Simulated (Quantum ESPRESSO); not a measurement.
**BP (F-43m): modes at Γ and the response to a field**

Aim: the zone-centre modes of BP (F-43m).

Calculated with Quantum ESPRESSO 7.5; DFT LDA, scalar-relativistic, plane waves, PseudoDojo norm-conserving pseudopotentials.

**Measured values to reproduce.**

“Thermal expansion coefficients of high thermal conducting BAs and BP materials” (2019, arxiv:1906.04101) reports for BP, zinc blende, by single-crystal XRD (Mo K-alpha) (metal-flux-grown single crystal, 100 K): lattice constant a (cubic a at 100 K) 4.5383 ± 0.0008 Å.

“Boron phosphide under pressure: in situ study by Raman scattering and X-ray diffraction” (2015, arxiv:1505.05714) reports for BP, zinc blende, by Raman scattering, 514.5 nm, backscattering (synthetic BP; powder or crystal not specified, 300 K): Raman mode (TO at Gamma (T2), ambient spectrum) 794 cm⁻¹ [very weak band; the pressure fit in the same paper quotes about 797 cm-1].

### Step 1. The starting structure

The structure is cubic, space group F-43m (No. 216). The conventional cell has a = 4.538 Å, b = 4.538 Å, c = 4.538 Å, α = 90.00°, β = 90.00°, γ = 90.00°. B has 4 P at 1.97 Å nearest. Nearest to P lie 4 B at 1.97 Å. Farther neighbours are not listed.

### Step 2. A first look

A cheap run with smearing and empty bands tells whether the crystal has a gap, which decides between fixed occupations and smearing later on.

probe.in reads:

```
&CONTROL
  calculation = 'scf'
  prefix      = 'x'
  outdir      = './tmp'
  pseudo_dir  = './pseudo'
  tprnfor     = .true.
  tstress     = .true.
  verbosity   = 'high'
/
&SYSTEM
  ibrav       = 0
  nat         = 2
  ntyp        = 2
  ecutwfc     = 84.0
  occupations = 'smearing'
  smearing    = 'gaussian'
  degauss     = 0.01
/
&ELECTRONS
  conv_thr         = 1.0d-07
  mixing_beta      = 0.7
  electron_maxstep = 100
/
ATOMIC_SPECIES
 B      10.8100  B.upf
 P      30.9738  P.upf
CELL_PARAMETERS angstrom
    -2.269000000    0.000000000    2.269000000
     0.000000000    2.269000000    2.269000000
    -2.269000000    2.269000000    0.000000000
ATOMIC_POSITIONS crystal
 B      0.000000000   0.000000000   0.000000000
 P      0.250000000   0.250000000   0.250000000
K_POINTS automatic
 6 6 6 0 0 0
```

Launch:

```sh
> OMP_NUM_THREADS=1 mpirun -n 4 pw.x -nk 4 -in probe.in > probe.out
```

The log of the run:

```text
[banners, grids, parts of the stress and lines that vanish by symmetry left out]
Program PWSCF v.7.5
     Message from routine setup:
     using ibrav=0 with symmetry is DISCOURAGED, use correct ibrav instead
[...]
kinetic-energy cutoff     =      84.0000  Ry
     charge density cutoff     =     336.0000  Ry
     scf convergence threshold =      1.0E-07
[...]
Exchange-correlation= SLA  PW   NOGX NOGC
                           (   1   4   0   0   0   0   0)
[...]
24 Sym. Ops. (no inversion) found
[...]
(     0          1          0      )
                  (     0          0          1      )
[...]
(  0.0000000  1.0000000  0.0000000 )
                  ( -0.0000000 -0.0000000  1.0000000 )
[...]
(     1          0         -1      )
                  (     0          0         -1      )
[...]
(  0.0000000  1.0000000  0.0000000 )
[...]
(    -1          0          1      )
                  (    -1          0          0      )
[...]
( -0.0000000 -0.0000000  1.0000000 )
                  (  0.0000000 -1.0000000 -0.0000000 )
[...]
number of k points=    16  Gaussian smearing, width (Ry)=  0.0100
[...]
End of self-consistent calculation
[...]
the Fermi energy is     9.6463 ev
!    total energy              =     -19.88983981 Ry
[...]
convergence has been achieved in   6 iterations
[...]
atom    1 type  1   force =     0.00000000   -0.00000000    0.00000000
     atom    2 type  2   force =    -0.00000000    0.00000000   -0.00000000
[...]
Total force =     0.000000     Total SCF correction =     0.000000
[...]
total   stress  (Ry/bohr**3)                   (kbar)     P=      -54.31
[...]
XML data file, charge density, pseudopotentials, collected wavefunctions

   JOB DONE.
```

Elapsed: 2 s, on 4 MPI ranks of AMD EPYC 7B13 (Zen 3), shared host.

Read from the output:

```yaml
volume_per_atom: 11.68 Å³
pressure: -5.431 GPa
gap_on_the_k_mesh: 1.315 eV
```

A gap of 1.3 eV opens on this mesh, so the crystal is taken as an insulator; the start stands at -5.4 GPa.

### Step 3. Relaxation

The relaxation runs at a cutoff a fifth above that of the response, since stress converges more slowly with the basis than frequencies do. Forces and stress are brought to rest with tight thresholds.

relax.in reads:

```
&CONTROL
  calculation   = 'vc-relax'
  prefix        = 'x'
  outdir        = './tmp'
  pseudo_dir    = './pseudo'
  tprnfor       = .true.
  tstress       = .true.
  forc_conv_thr = 2.0d-05
  etot_conv_thr = 1.0d-07
  nstep         = 40
/
&SYSTEM
  ibrav       = 0
  nat         = 2
  ntyp        = 2
  ecutwfc     = 101
  occupations = 'fixed'
  nbnd        = 6
/
&ELECTRONS
  conv_thr         = 1.0d-11
  mixing_beta      = 0.7
  electron_maxstep = 100
/
&IONS
/
&CELL
  press_conv_thr = 0.2
/
ATOMIC_SPECIES
 B      10.8100  B.upf
 P      30.9738  P.upf
CELL_PARAMETERS angstrom
    -2.269000000    0.000000000    2.269000000
     0.000000000    2.269000000    2.269000000
    -2.269000000    2.269000000    0.000000000
ATOMIC_POSITIONS crystal
 B      0.000000000   0.000000000   0.000000000
 P      0.250000000   0.250000000   0.250000000
K_POINTS automatic
 10 10 10 0 0 0
```

Launch:

```sh
> OMP_NUM_THREADS=1 mpirun -n 4 pw.x -nk 4 -in relax.in > relax.out
```

The log of the run:

```text
[banners, grids, parts of the stress and lines that vanish by symmetry left out]
[banner, memory and clock lines left out]
Program PWSCF v.7.5

[...]
kinetic-energy cutoff     =     101.0000  Ry
     charge density cutoff     =     404.0000  Ry
     scf convergence threshold =      1.0E-11
[...]
energy convergence thresh.=      1.0E-07
     force convergence thresh. =      2.0E-05
     press convergence thresh. =      2.0E-01
     Exchange-correlation= SLA  PW   NOGX NOGC
                           (   1   4   0   0   0   0   0)
[...]
24 Sym. Ops. (no inversion) found
[...]
number of k points=    47
[...]
End of self-consistent calculation
[...]
highest occupied, lowest unoccupied level (ev):     9.0220   10.2231
!    total energy              =     -19.89112472 Ry
[...]
convergence has been achieved in  10 iterations
[...]
atom    1 type  1   force =    -0.00000000    0.00000000    0.00000000
     atom    2 type  2   force =    -0.00000000   -0.00000000    0.00000000
     Total force =     0.000000     Total SCF correction =     0.000000
[...]
total   stress  (Ry/bohr**3)                   (kbar)     P=      -55.50
[...]
number of bfgs steps    =   0
[...]
CELL_PARAMETERS (angstrom)
[...]
ATOMIC_POSITIONS (crystal)
B                0.0000000000        0.0000000000        0.0000000000
P                0.2500000000        0.2500000000        0.2500000000
[...]
New effective cutoffs (rho, wfc):  409.23  102.91
[...]
End of self-consistent calculation
[...]
highest occupied, lowest unoccupied level (ev):     9.4088   10.5781
!    total energy              =     -19.89211472 Ry
[...]
convergence has been achieved in   7 iterations
[...]
atom    1 type  1   force =     0.00000000    0.00000000    0.00000000
     atom    2 type  2   force =    -0.00000000   -0.00000000   -0.00000000
     Total force =     0.000000     Total SCF correction =     0.000000
[...]
total   stress  (Ry/bohr**3)                   (kbar)     P=       -9.35
[...]
number of bfgs steps    =   1
[...]
CELL_PARAMETERS (angstrom)
[...]
ATOMIC_POSITIONS (crystal)
B                0.0000000000        0.0000000000       -0.0000000000
P                0.2500000000        0.2500000000        0.2500000000
[...]
New effective cutoffs (rho, wfc):  410.78  103.30
[...]
End of self-consistent calculation
[...]
highest occupied, lowest unoccupied level (ev):     9.4868   10.6497
!    total energy              =     -19.89214105 Ry
[...]
convergence has been achieved in   9 iterations
[...]
atom    1 type  1   force =    -0.00000000    0.00000000   -0.00000000
     atom    2 type  2   force =     0.00000000    0.00000000    0.00000000
     Total force =     0.000000     Total SCF correction =     0.000000
[...]
total   stress  (Ry/bohr**3)                   (kbar)     P=        0.45
[...]
number of bfgs steps    =   2
[...]
CELL_PARAMETERS (angstrom)
[...]
ATOMIC_POSITIONS (crystal)
B               -0.0000000000       -0.0000000000        0.0000000000
P                0.2500000000        0.2500000000        0.2500000000
[...]
New effective cutoffs (rho, wfc):  410.71  103.29
[...]
End of self-consistent calculation
[...]
highest occupied, lowest unoccupied level (ev):     9.4832   10.6464
!    total energy              =     -19.89214111 Ry
[...]
convergence has been achieved in   6 iterations
[...]
atom    1 type  1   force =     0.00000000    0.00000000   -0.00000000
     atom    2 type  2   force =    -0.00000000   -0.00000000    0.00000000
     Total force =     0.000000     Total SCF correction =     0.000000
[...]
total   stress  (Ry/bohr**3)                   (kbar)     P=       -0.00
[...]
bfgs converged in   4 scf cycles and   3 bfgs steps
[...]
End of BFGS Geometry Optimization
     Final enthalpy           =     -19.8921411072 Ry
     File ./tmp/x.bfgs deleted, as requested
[...]
CELL_PARAMETERS (angstrom)
[...]
ATOMIC_POSITIONS (crystal)
B               -0.0000000000       -0.0000000000        0.0000000000
P                0.2500000000        0.2500000000        0.2500000000
[...]
Final scf calculation at the relaxed structure.
[...]
kinetic-energy cutoff     =     101.0000  Ry
     charge density cutoff     =     404.0000  Ry
     scf convergence threshold =      1.0E-13
[...]
press convergence thresh. =      2.0E-01
     Exchange-correlation= SLA  PW   NOGX NOGC
                           (   1   4   0   0   0   0   0)
[...]
24 Sym. Ops. (no inversion) found
[...]
number of k points=    47
[...]
c_bands:  1 eigenvalues not converged
     c_bands:  1 eigenvalues not converged
     c_bands:  1 eigenvalues not converged
     c_bands:  1 eigenvalues not converged
     c_bands:  1 eigenvalues not converged
[...]
End of self-consistent calculation
[...]
highest occupied, lowest unoccupied level (ev):     9.4832   10.6464
!    total energy              =     -19.89213972 Ry
[...]
convergence has been achieved in  10 iterations
[...]
atom    1 type  1   force =     0.00000000   -0.00000000    0.00000000
     atom    2 type  2   force =     0.00000000    0.00000000    0.00000000
     Total force =     0.000000     Total SCF correction =     0.000000
[...]
total   stress  (Ry/bohr**3)                   (kbar)     P=       -0.01
[...]
XML data file, charge density, pseudopotentials, collected wavefunctions
```

It took 15 s on 4 MPI ranks.

Step by step:

| step | energy less that of the first step (eV) | largest force (eV/Å) | pressure (GPa) | volume (Å³) |
| --- | --- | --- | --- | --- |
| 1 | 0.0000 | 0.0000 | -5.55 | 23.36 |
| 2 | -0.0135 | 0.0000 | -0.93 | 22.71 |
| 3 | -0.0138 | 0.0000 | 0.04 | 22.58 |
| 4 | -0.0138 | 0.0000 | 0.00 | 22.59 |
| 5 | -0.0138 | 0.0000 | 0.00 | 22.59 |

| conventional cell, symmetrised | before | after | change |
| --- | --- | --- | --- |
| a (Å) | 4.538 | 4.487 | -1.1 % |
| b (Å) | 4.538 | 4.487 | -1.1 % |
| c (Å) | 4.538 | 4.487 | -1.1 % |
| volume (Å³/atom) | 11.68 | 11.29 | -3.3 % |

Final coordinates:

```
B P
1.0
    -2.24355    0.00000    2.24355
     0.00000    2.24355    2.24355
    -2.24355    2.24355    0.00000
B P
1 1
Direct
  0.00000 0.00000 0.00000
  0.25000 0.25000 0.25000
```

The last row of the table of steps is pw.x's closing run on a basis chosen anew for the final cell, so its energy can jump.

Numbers from this step:

- volume per atom: 11.29 Å³
- pressure: -0.001 GPa
- gap on the k-mesh: 1.163 eV

The volume changes by -3.3 % from the cell with which this run began.

### Step 4. Ground state

The response is built on this ground state, so it is converged far tighter than an energy would need. With a gap, occupations are fixed, which also allows the response to an electric field.

scf.in reads:

```
&CONTROL
  calculation = 'scf'
  prefix      = 'x'
  outdir      = './tmp'
  pseudo_dir  = './pseudo'
  tprnfor     = .true.
  tstress     = .true.
/
&SYSTEM
  ibrav       = 0
  nat         = 2
  ntyp        = 2
  ecutwfc     = 84.0
  occupations = 'fixed'
  nbnd        = 6
/
&ELECTRONS
  conv_thr         = 1.0d-12
  mixing_beta      = 0.7
  electron_maxstep = 100
/
ATOMIC_SPECIES
 B      10.8100  B.upf
 P      30.9738  P.upf
CELL_PARAMETERS angstrom
    -2.243553683    0.000000000    2.243553683
     0.000000000    2.243553683    2.243553683
    -2.243553683    2.243553683    0.000000000
ATOMIC_POSITIONS crystal
 B      0.000000000   0.000000000   0.000000000
 P      0.250000000   0.250000000   0.250000000
K_POINTS automatic
 12 12 12 0 0 0
```

Launch:

```sh
> OMP_NUM_THREADS=1 mpirun -n 4 pw.x -nk 4 -in scf.in > scf.out
```

The log of the run:

```text
[banners, grids, parts of the stress and lines that vanish by symmetry left out]
[banner, memory and clock lines left out]
Program PWSCF v.7.5

[...]
kinetic-energy cutoff     =      84.0000  Ry
     charge density cutoff     =     336.0000  Ry
     scf convergence threshold =      1.0E-12
[...]
Exchange-correlation= SLA  PW   NOGX NOGC
                           (   1   4   0   0   0   0   0)
[...]
24 Sym. Ops. (no inversion) found
[...]
number of k points=    72
[...]
c_bands:  1 eigenvalues not converged
[...]
End of self-consistent calculation
[...]
highest occupied, lowest unoccupied level (ev):     9.4831   10.6405
!    total energy              =     -19.89214088 Ry
[...]
convergence has been achieved in  10 iterations
[...]
atom    1 type  1   force =    -0.00000000   -0.00000000    0.00000000
     atom    2 type  2   force =     0.00000000   -0.00000000    0.00000000
     Total force =     0.000000     Total SCF correction =     0.000000
[...]
total   stress  (Ry/bohr**3)                   (kbar)     P=       -0.10
[...]
XML data file, charge density, pseudopotentials, collected wavefunctions
```

The job ended after 4.6 s (4 MPI ranks).

Read from the output:

```
pressure          : -0.01 GPa
gap on the k-mesh : 1.157 eV
```

The cell stands at -0.01 GPa, close enough for phonons.

(Part 1 of 2 ends here.)

[Host names and launcher messages were left out of these logs when they were recorded.]

[Logs are printed without paths, hosts, clocks, repeated set-up lines and the standing remarks that a program may print on its own settings, such as how far it seeks lower states.]

[Hosts, paths, dates, database ids (printed as entryN), source tags and the programs' standing remarks are cut or masked in the printed files.]
